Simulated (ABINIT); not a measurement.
# GaN (F-43m): a self-consistent loop beyond G0W0, cycle by cycle, part 2 of 3

Wanted: G0W0 and self-consistent gaps of GaN (F-43m), with the cost of the cycles.

ABINIT 10.8.3; LDA and many-body steps on it, plane waves. Known limits of the many-body steps: not at the basis limit; no spin-orbit coupling; coarse k mesh.

So far. Step 4 (G0W0): The gap on the mesh goes from 1.75 eV to 2.84 eV, a correction of +1.08 eV. Step 5 (QSGW, cycle 1): Against G0W0 in ABINIT (4×4×4 mesh, 81 bands, screening to 225.9 eV, Godby-Needs plasmon pole), the gap moves by +0.243 eV.

**6. Screening, 4×4×4 mesh, 81 bands, screening to 225.9 eV**

This step: RPA screening on LDA, plane waves, norm-conserving pseudopotentials.

The input, run.abi:

```
acell 3*1.0 Angstrom
rprim 
  0.000000000000 2.253500607500 2.253500607500
  2.253500607500 0.000000000000 2.253500607500
  2.253500607500 2.253500607500 0.000000000000
ntypat 2
znucl 31 7
natom 2
typat 1 2
xred 
  0.000000000000 0.000000000000 0.000000000000
  0.750000000000 0.750000000000 0.750000000000
pp_dirpath "pseudos"
pseudos "Ga.upf, N.upf"
ecut 45
ngkpt 4 4 4
nshiftk 1
shiftk 0 0 0
kptopt 1
chksymbreak 0
istwfk *1
occopt 1
irdwfk 1
optdriver 3
nband 81
ecuteps 8.3
inclvkb 2
awtr 1
symchi 1
gwcalctyp 28
mbpt_sciss 1.629 eV
nqptdm 1
qptdm 
  0 0 0
indata_prefix "in"
outdata_prefix "out"
tmpdata_prefix "tmp"
```

Command:

```sh
$ OMP_NUM_THREADS=1 mpirun -n 8 abinit run.abi > log
```

Output:

```text
.Version 10.8.3 of ABINIT. v10.8.2 released Aug 2026.

 Symmetries : space group F-4 3 m (#216); Bravais cF (face-center cubic)
[... echo of the input left out ...]
== DATASET  1 ==================================================================
-   mpi_nproc: 8, omp_nthreads: 1 (-1 if OMP is not activated)

--- !DatasetInfo
iteration_state: {dtset: 1, }
dimensions: {natom: 2, nkpt: 8, mband: 81, nsppol: 1, nspinor: 1, nspden: 1, mpw: 2252, }
cutoff_energies: {ecut:  45.0, pawecutdg:  -1.0, }
electrons: {nelect:   2.60000000E+01, charge:   0.00000000E+00, occopt:   1.00000000E+00, tsmear:   1.00000000E-02, }

 SCREENING: Calculation of the susceptibility and dielectric matrices

 Based on a program developped by R.W. Godby, V. Olevano, G. Onida, and L. Reining.
 Incorporated in ABINIT by V. Olevano, G.-M. Rignanese, and M. Torrent.
.Using double precision arithmetic ; gwpc =  8

[... cell and pseudopotentials left out ...]
--------------------------------------------------------------------------------

 ==== K-mesh for the wavefunctions ====
 Number of points in the irreducible wedge :     8
[... list of points left out ...]
 Together with 24 symmetry operations and time-reversal symmetry
 yields    64 points in the full Brillouin Zone.

 ==== Q-mesh for the screening function ====
 Number of points in the irreducible wedge :     8
[... list of points left out ...]
 Together with 24 symmetry operations and time-reversal symmetry
 yields    64 points in the full Brillouin Zone.

 setmesh: FFT mesh size selected  =    25x   25x   25
          total number of points  =        15625

 vcoul_init : cutoff-mode = AUXILIARY_FUNCTION
 q-points for optical limit:   1
     1)      0.000010    0.000020    0.000030

 Dielectric matrix will be calculated only for some
 selected q points provided by the user through the input variables
 nqptdm and qptdm

- screening: taking advantage of time-reversal symmetry
- Maximum band index for partially occupied states nbvw = 13
- Remaining bands to be divided among processors   nbcw = 68
- Number of bands treated by each node ~8

 rdqps: reading QP wavefunctions of the previous step
        looking for file in_QPS
 file not found, 1st iteration initialized with KS eigenelements

 screening : performing a first self-consistency
 update of the energies in W by a scissor operator
 applying a scissor operator of [eV] :   1.629

 Number of electrons calculated from density =   26.0000; Expected =   26.0000
 average of density, n =  0.168335
 r_s =    1.1235
 omega_plasma =   39.5770 [eV]

 calculating chi0 at frequencies [eV] :
  1    0.000000E+00    0.000000E+00
  2    0.000000E+00    3.957696E+01

--------------------------------------------------------------------------------
  q-point number  1        q = ( 0.000000, 0.000000, 0.000000) [r.l.u.]
--------------------------------------------------------------------------------
[... chi0 elements left out ...]
 For q-point:  0.000010 0.000020 0.000030
  dielectric constant =   6.8072
  dielectric constant without local fields =   7.2182

  Average fulfillment of the sum rule on Im[epsilon] for q-point    1 :     46.34  [%]
[... wings left out ...]
== END DATASET(S) ==============================================================
================================================================================

 -outvars: echo values of variables after computation  --------
           etotal      0.0000000000E+00
            nband          81
             nkpt           8
          spgroup         216
 [... the other variables as echoed above ...]

 Calculation completed.
```

Wall time 2.8 s (8 MPI ranks of Arm Neoverse V2, shared host); peak memory 0.13 GiB.

This step gave:

* ε∞ with local fields, on this mesh, along the program's q direction: 6.807
* the same without local fields: 7.218
* plasma frequency: 39.58 eV
* plane waves in the screening matrix: 169

This screening uses the functional's bands under a rigid shift, the mean opening of the cycle before.

**7. Screening, 4×4×4 mesh, 81 bands, screening to 225.9 eV**

This step: RPA screening on LDA from quasiparticle energies and orbitals, plane waves, norm-conserving pseudopotentials.

run.abi: that of step 6 with these lines changed.

```diff
@@ -29,7 +29,13 @@
 symchi 1
+irdqps 1
 gwcalctyp 28
-mbpt_sciss 1.629 eV
-nqptdm 1
+nqptdm 7
 qptdm 
-  0 0 0
+  0.2500000000 0.0000000000 0.0000000000
+  0.5000000000 0.0000000000 0.0000000000
+  0.2500000000 0.2500000000 0.0000000000
+  0.5000000000 0.2500000000 0.0000000000
+  -0.2500000000 0.2500000000 0.0000000000
+  0.5000000000 0.5000000000 0.0000000000
+  -0.2500000000 0.5000000000 0.2500000000
 indata_prefix "in"
```

The input, mrgscr.stdin:

```
2
merged
q0_SCR
out_SCR
1
```

Command:

```sh
$ OMP_NUM_THREADS=1 mpirun -n 8 abinit run.abi > log; mrgscr < mrgscr.stdin
```

Output:

```text
.Version 10.8.3 of ABINIT. v10.8.2 released Aug 2026.

 Symmetries : space group F-4 3 m (#216); Bravais cF (face-center cubic)
[... echo of the input left out ...]
== DATASET  1 ==================================================================
-   mpi_nproc: 8, omp_nthreads: 1 (-1 if OMP is not activated)

--- !DatasetInfo
iteration_state: {dtset: 1, }
dimensions: {natom: 2, nkpt: 8, mband: 81, nsppol: 1, nspinor: 1, nspden: 1, mpw: 2252, }
cutoff_energies: {ecut:  45.0, pawecutdg:  -1.0, }
[...]
q-point number  1        q = ( 0.250000, 0.000000, 0.000000) [r.l.u.]
--------------------------------------------------------------------------------
[... chi0 elements left out ...]
  Average fulfillment of the sum rule on Im[epsilon] for q-point    2 :     58.39  [%]

--------------------------------------------------------------------------------
  q-point number  2        q = ( 0.500000, 0.000000, 0.000000) [r.l.u.]
--------------------------------------------------------------------------------
[... chi0 elements left out ...]
  Average fulfillment of the sum rule on Im[epsilon] for q-point    3 :     53.05  [%]

 [... 5 further q-points ...]
```

Wall time 6.4 s (8 MPI ranks); peak memory 0.89 GiB; 50 s of CPU time.

This step gave:

- plasma frequency: 39.58 eV
- plane waves in the screening matrix: 169

This screening reads the quasiparticle levels of the cycle before.

**8. QSGW, cycle 2**

The corrected levels of the last cycle go back in.

This step: QSGW on LDA, plane waves, norm-conserving pseudopotentials.

run.abi: that of step 7 with these lines changed.

```diff
@@ -23,12 +23,10 @@
 irdwfk 1
-optdriver 3
+optdriver 4
 nband 81
-ecuteps 8.3
-inclvkb 2
-awtr 1
-symchi 1
-irdqps 1
 gwcalctyp 28
-nqptdm 7
-qptdm 
+ecutsigx 45
+symsigma 0
+nkptgw 8
+kptgw 
+  0.0000000000 0.0000000000 0.0000000000
   0.2500000000 0.0000000000 0.0000000000
@@ -40,2 +38,16 @@
   -0.2500000000 0.5000000000 0.2500000000
+bdgw 
+  11 23
+  11 23
+  11 23
+  11 23
+  11 23
+  11 23
+  11 23
+  11 23
+ecuteps 8.3
+irdscr 1
+ppmodel 1
+irdqps 1
+rhoqpmix 0.3
 indata_prefix "in"
```

Command:

```sh
$ OMP_NUM_THREADS=1 mpirun -n 8 abinit run.abi > log
```

Output:

```text
.Version 10.8.3 of ABINIT. v10.8.2 released Aug 2026.

 Symmetries : space group F-4 3 m (#216); Bravais cF (face-center cubic)
[... echo of the input left out ...]
== DATASET  1 ==================================================================
-   mpi_nproc: 8, omp_nthreads: 1 (-1 if OMP is not activated)

--- !DatasetInfo
iteration_state: {dtset: 1, }
dimensions: {natom: 2, nkpt: 8, mband: 81, nsppol: 1, nspinor: 1, nspden: 1, mpw: 2252, }
cutoff_energies: {ecut:  45.0, pawecutdg:  -1.0, }
[...]
.  kptgw no:  3; Maximum DeltaE = (   0.345  -0.096) for band index:  9
[...]
.  kptgw no:  7; Maximum DeltaE = (  -0.181   0.000) for band index: 13
.  kptgw no:  8; Maximum DeltaE = (  -0.184   0.005) for band index: 13

== END DATASET(S) ==============================================================
================================================================================

 -outvars: echo values of variables after computation  --------
           etotal      0.0000000000E+00
            nband          81
             nkpt           8
          spgroup         216
 [... the other variables as echoed above ...]

 Calculation completed.
```

It took 46 s on 8 MPI ranks; peak memory 1.8 GiB; 6.1 min of CPU time.

This step gave:

```
quasiparticle gap on the mesh                         : 3.342 eV
gap of the density functional on the mesh             : 1.753 eV
k of the valence top                                  : 0, 0, 0
k of the conduction bottom                            : 0, 0, 0
least direct quasiparticle gap on the computed points : 3.342 eV
```

Against the cycle before, the gap moves by +0.262 eV.

**9. Screening, 4×4×4 mesh, 81 bands, screening to 225.9 eV**

This step: RPA screening on LDA, plane waves, norm-conserving pseudopotentials.

The input, run.abi:

```
acell 3*1.0 Angstrom
rprim 
  0.000000000000 2.253500607500 2.253500607500
  2.253500607500 0.000000000000 2.253500607500
  2.253500607500 2.253500607500 0.000000000000
ntypat 2
znucl 31 7
natom 2
typat 1 2
xred 
  0.000000000000 0.000000000000 0.000000000000
  0.750000000000 0.750000000000 0.750000000000
pp_dirpath "pseudos"
pseudos "Ga.upf, N.upf"
ecut 45
ngkpt 4 4 4
nshiftk 1
shiftk 0 0 0
kptopt 1
chksymbreak 0
istwfk *1
occopt 1
irdwfk 1
optdriver 3
nband 81
ecuteps 8.3
inclvkb 2
awtr 1
symchi 1
gwcalctyp 28
mbpt_sciss 1.912 eV
nqptdm 1
qptdm 
  0 0 0
indata_prefix "in"
outdata_prefix "out"
tmpdata_prefix "tmp"
```

Output:

```text
.Version 10.8.3 of ABINIT. v10.8.2 released Aug 2026.

 Symmetries : space group F-4 3 m (#216); Bravais cF (face-center cubic)
[... echo of the input left out ...]
== DATASET  1 ==================================================================
-   mpi_nproc: 8, omp_nthreads: 1 (-1 if OMP is not activated)

--- !DatasetInfo
iteration_state: {dtset: 1, }
dimensions: {natom: 2, nkpt: 8, mband: 81, nsppol: 1, nspinor: 1, nspden: 1, mpw: 2252, }
cutoff_energies: {ecut:  45.0, pawecutdg:  -1.0, }
[...]
[... chi0 elements left out ...]
 For q-point:  0.000010 0.000020 0.000030
  dielectric constant =   6.5657
  dielectric constant without local fields =   6.9522

  Average fulfillment of the sum rule on Im[epsilon] for q-point    1 :     46.58  [%]
[... wings left out ...]
== END DATASET(S) ==============================================================
================================================================================

 -outvars: echo values of variables after computation  --------
           etotal      0.0000000000E+00
            nband          81
             nkpt           8
          spgroup         216
 [... the other variables as echoed above ...]

 Calculation completed.
```

Run time: 2.8 s. Hardware: 8 MPI ranks; peak memory 0.13 GiB.

Numbers from this step:

* ε∞ with local fields, on this mesh, along the program's q direction: 6.566
* the same without local fields: 6.952
* plasma frequency: 39.58 eV
* plane waves in the screening matrix: 169

This screening uses the functional's bands under a rigid shift, the mean opening of the cycle before.

**10. Screening, 4×4×4 mesh, 81 bands, screening to 225.9 eV**

This step: RPA screening on LDA from quasiparticle energies and orbitals, plane waves, norm-conserving pseudopotentials.

run.abi: that of step 9 with these lines changed.

```diff
@@ -29,7 +29,13 @@
 symchi 1
+irdqps 1
 gwcalctyp 28
-mbpt_sciss 1.912 eV
-nqptdm 1
+nqptdm 7
 qptdm 
-  0 0 0
+  0.2500000000 0.0000000000 0.0000000000
+  0.5000000000 0.0000000000 0.0000000000
+  0.2500000000 0.2500000000 0.0000000000
+  0.5000000000 0.2500000000 0.0000000000
+  -0.2500000000 0.2500000000 0.0000000000
+  0.5000000000 0.5000000000 0.0000000000
+  -0.2500000000 0.5000000000 0.2500000000
 indata_prefix "in"
```

mrgscr.stdin is that of step 7.

Command:

```sh
$ OMP_NUM_THREADS=1 mpirun -n 8 abinit run.abi > log; mrgscr < mrgscr.stdin
```

Output:

```text
.Version 10.8.3 of ABINIT. v10.8.2 released Aug 2026.

 Symmetries : space group F-4 3 m (#216); Bravais cF (face-center cubic)
[... echo of the input left out ...]
== DATASET  1 ==================================================================
-   mpi_nproc: 8, omp_nthreads: 1 (-1 if OMP is not activated)

--- !DatasetInfo
iteration_state: {dtset: 1, }
dimensions: {natom: 2, nkpt: 8, mband: 81, nsppol: 1, nspinor: 1, nspden: 1, mpw: 2252, }
cutoff_energies: {ecut:  45.0, pawecutdg:  -1.0, }
[...]
q-point number  1        q = ( 0.250000, 0.000000, 0.000000) [r.l.u.]
--------------------------------------------------------------------------------
[... chi0 elements left out ...]
  Average fulfillment of the sum rule on Im[epsilon] for q-point    2 :     58.73  [%]

--------------------------------------------------------------------------------
  q-point number  2        q = ( 0.500000, 0.000000, 0.000000) [r.l.u.]
--------------------------------------------------------------------------------
[... chi0 elements left out ...]
  Average fulfillment of the sum rule on Im[epsilon] for q-point    3 :     53.30  [%]

 [... 5 further q-points ...]
```

The job ended after 6.4 s (8 MPI ranks; peak memory 0.89 GiB).

Numbers from this step:

```yaml
plasma_frequency: 39.58 eV
plane_waves_in_the_screening_matrix: 169
```

This screening reads the quasiparticle levels of the cycle before.

**11. QSGW, cycle 3**

This step: QSGW on LDA, plane waves, norm-conserving pseudopotentials.

run.abi: that of step 10 with these lines changed.

```diff
@@ -23,12 +23,10 @@
 irdwfk 1
-optdriver 3
+optdriver 4
 nband 81
-ecuteps 8.3
-inclvkb 2
-awtr 1
-symchi 1
-irdqps 1
 gwcalctyp 28
-nqptdm 7
-qptdm 
+ecutsigx 45
+symsigma 0
+nkptgw 8
+kptgw 
+  0.0000000000 0.0000000000 0.0000000000
   0.2500000000 0.0000000000 0.0000000000
@@ -40,2 +38,16 @@
   -0.2500000000 0.5000000000 0.2500000000
+bdgw 
+  11 23
+  11 23
+  11 23
+  11 23
+  11 23
+  11 23
+  11 23
+  11 23
+ecuteps 8.3
+irdscr 1
+ppmodel 1
+irdqps 1
+rhoqpmix 0.3
 indata_prefix "in"
```

Command:

```sh
$ OMP_NUM_THREADS=1 mpirun -n 8 abinit run.abi > log
```

Output:

```text
.Version 10.8.3 of ABINIT. v10.8.2 released Aug 2026.

 Symmetries : space group F-4 3 m (#216); Bravais cF (face-center cubic)
[... echo of the input left out ...]
== DATASET  1 ==================================================================
-   mpi_nproc: 8, omp_nthreads: 1 (-1 if OMP is not activated)

--- !DatasetInfo
iteration_state: {dtset: 1, }
dimensions: {natom: 2, nkpt: 8, mband: 81, nsppol: 1, nspinor: 1, nspden: 1, mpw: 2252, }
cutoff_energies: {ecut:  45.0, pawecutdg:  -1.0, }
[...]
.  kptgw no:  3; Maximum DeltaE = (   0.020   0.065) for band index:  8
[...]
.  kptgw no:  7; Maximum DeltaE = (   0.008  -0.104) for band index: 10
.  kptgw no:  8; Maximum DeltaE = (   0.038  -0.097) for band index: 10

== END DATASET(S) ==============================================================
================================================================================

 -outvars: echo values of variables after computation  --------
           etotal      0.0000000000E+00
            nband          81
             nkpt           8
          spgroup         216
 [... the other variables as echoed above ...]

 Calculation completed.
```

Wall time 46 s (8 MPI ranks); peak memory 1.8 GiB.

Numbers from this step:

| Quantity | Value |
| --- | --- |
| quasiparticle gap on the mesh | 3.418 eV |
| gap of the density functional on the mesh | 1.753 eV |
| k of the valence top | 0, 0, 0 |
| k of the conduction bottom | 0, 0, 0 |
| least direct quasiparticle gap on the computed points | 3.418 eV |

Against the cycle before, the gap moves by +0.076 eV.

**12. Screening, 4×4×4 mesh, 81 bands, screening to 225.9 eV**

This step: RPA screening on LDA, plane waves, norm-conserving pseudopotentials.

The input, run.abi:

```
acell 3*1.0 Angstrom
rprim 
  0.000000000000 2.253500607500 2.253500607500
  2.253500607500 0.000000000000 2.253500607500
  2.253500607500 2.253500607500 0.000000000000
ntypat 2
znucl 31 7
natom 2
typat 1 2
xred 
  0.000000000000 0.000000000000 0.000000000000
  0.750000000000 0.750000000000 0.750000000000
pp_dirpath "pseudos"
pseudos "Ga.upf, N.upf"
ecut 45
ngkpt 4 4 4
nshiftk 1
shiftk 0 0 0
kptopt 1
chksymbreak 0
istwfk *1
occopt 1
irdwfk 1
optdriver 3
nband 81
ecuteps 8.3
inclvkb 2
awtr 1
symchi 1
gwcalctyp 28
mbpt_sciss 1.969 eV
nqptdm 1
qptdm 
  0 0 0
indata_prefix "in"
outdata_prefix "out"
tmpdata_prefix "tmp"
```

Output:

```text
.Version 10.8.3 of ABINIT. v10.8.2 released Aug 2026.

 Symmetries : space group F-4 3 m (#216); Bravais cF (face-center cubic)
[... echo of the input left out ...]
== DATASET  1 ==================================================================
-   mpi_nproc: 8, omp_nthreads: 1 (-1 if OMP is not activated)

--- !DatasetInfo
iteration_state: {dtset: 1, }
dimensions: {natom: 2, nkpt: 8, mband: 81, nsppol: 1, nspinor: 1, nspden: 1, mpw: 2252, }
cutoff_energies: {ecut:  45.0, pawecutdg:  -1.0, }
[...]
[... chi0 elements left out ...]
 For q-point:  0.000010 0.000020 0.000030
  dielectric constant =   6.5201
  dielectric constant without local fields =   6.9021

  Average fulfillment of the sum rule on Im[epsilon] for q-point    1 :     46.63  [%]
[... wings left out ...]
== END DATASET(S) ==============================================================
================================================================================

 -outvars: echo values of variables after computation  --------
           etotal      0.0000000000E+00
            nband          81
             nkpt           8
          spgroup         216
 [... the other variables as echoed above ...]

 Calculation completed.
```

Wall time 2.8 s (8 MPI ranks); peak memory 0.13 GiB.

Numbers from this step:

| Quantity | Value |
| --- | --- |
| ε∞ with local fields, on this mesh, along the program's q direction | 6.520 |
| the same without local fields | 6.902 |
| plasma frequency | 39.58 eV |
| plane waves in the screening matrix | 169 |

This screening uses the functional's bands under a rigid shift, the mean opening of the cycle before.

**13. Screening, 4×4×4 mesh, 81 bands, screening to 225.9 eV**

This step: RPA screening on LDA from quasiparticle energies and orbitals, plane waves, norm-conserving pseudopotentials.

run.abi: that of step 12 with these lines changed.

```diff
@@ -29,7 +29,13 @@
 symchi 1
+irdqps 1
 gwcalctyp 28
-mbpt_sciss 1.969 eV
-nqptdm 1
+nqptdm 7
 qptdm 
-  0 0 0
+  0.2500000000 0.0000000000 0.0000000000
+  0.5000000000 0.0000000000 0.0000000000
+  0.2500000000 0.2500000000 0.0000000000
+  0.5000000000 0.2500000000 0.0000000000
+  -0.2500000000 0.2500000000 0.0000000000
+  0.5000000000 0.5000000000 0.0000000000
+  -0.2500000000 0.5000000000 0.2500000000
 indata_prefix "in"
```

mrgscr.stdin is that of step 10.

Command:

```sh
$ OMP_NUM_THREADS=1 mpirun -n 8 abinit run.abi > log; mrgscr < mrgscr.stdin
```

Output:

```text
.Version 10.8.3 of ABINIT. v10.8.2 released Aug 2026.

 Symmetries : space group F-4 3 m (#216); Bravais cF (face-center cubic)
[... echo of the input left out ...]
== DATASET  1 ==================================================================
-   mpi_nproc: 8, omp_nthreads: 1 (-1 if OMP is not activated)

--- !DatasetInfo
iteration_state: {dtset: 1, }
dimensions: {natom: 2, nkpt: 8, mband: 81, nsppol: 1, nspinor: 1, nspden: 1, mpw: 2252, }
cutoff_energies: {ecut:  45.0, pawecutdg:  -1.0, }
[...]
q-point number  1        q = ( 0.250000, 0.000000, 0.000000) [r.l.u.]
--------------------------------------------------------------------------------
[... chi0 elements left out ...]
  Average fulfillment of the sum rule on Im[epsilon] for q-point    2 :     58.80  [%]

--------------------------------------------------------------------------------
  q-point number  2        q = ( 0.500000, 0.000000, 0.000000) [r.l.u.]
--------------------------------------------------------------------------------
[... chi0 elements left out ...]
  Average fulfillment of the sum rule on Im[epsilon] for q-point    3 :     53.35  [%]

 [... 5 further q-points ...]
```

The job ended after 6.4 s (8 MPI ranks; peak memory 0.89 GiB).

This step gave:

| Property | Result |
| --- | --- |
| plasma frequency | 39.58 eV |
| plane waves in the screening matrix | 169 |

This screening reads the quasiparticle levels of the cycle before.

(Part 2 of 3 ends here.)

[Paths, hosts, dates, memory and timing lines, banners, echoed tables and standing remarks are left out of the program output.]

[Logs are printed without paths, hosts, clocks, repeated set-up lines and the standing remarks that a program may print on its own settings, such as how far it seeks lower states.]

[Runs of the session that timed out or met a known fault of the program may be left out.]

[Hosts, paths, dates, database ids (printed as entryN), source tags and the programs' standing remarks are cut or masked in the printed files.]

[G0W0 gaps are taken among the corrected bands and points alone; a level outside them can change the order at an edge.]

[Where the unnamed code stands beside ABINIT at settings called matched, ABINIT's density can come from a denser mesh and the files from another edition; pairs whose starting gaps differed by over 0.03 eV were left out, so agreement reads better than it is.]
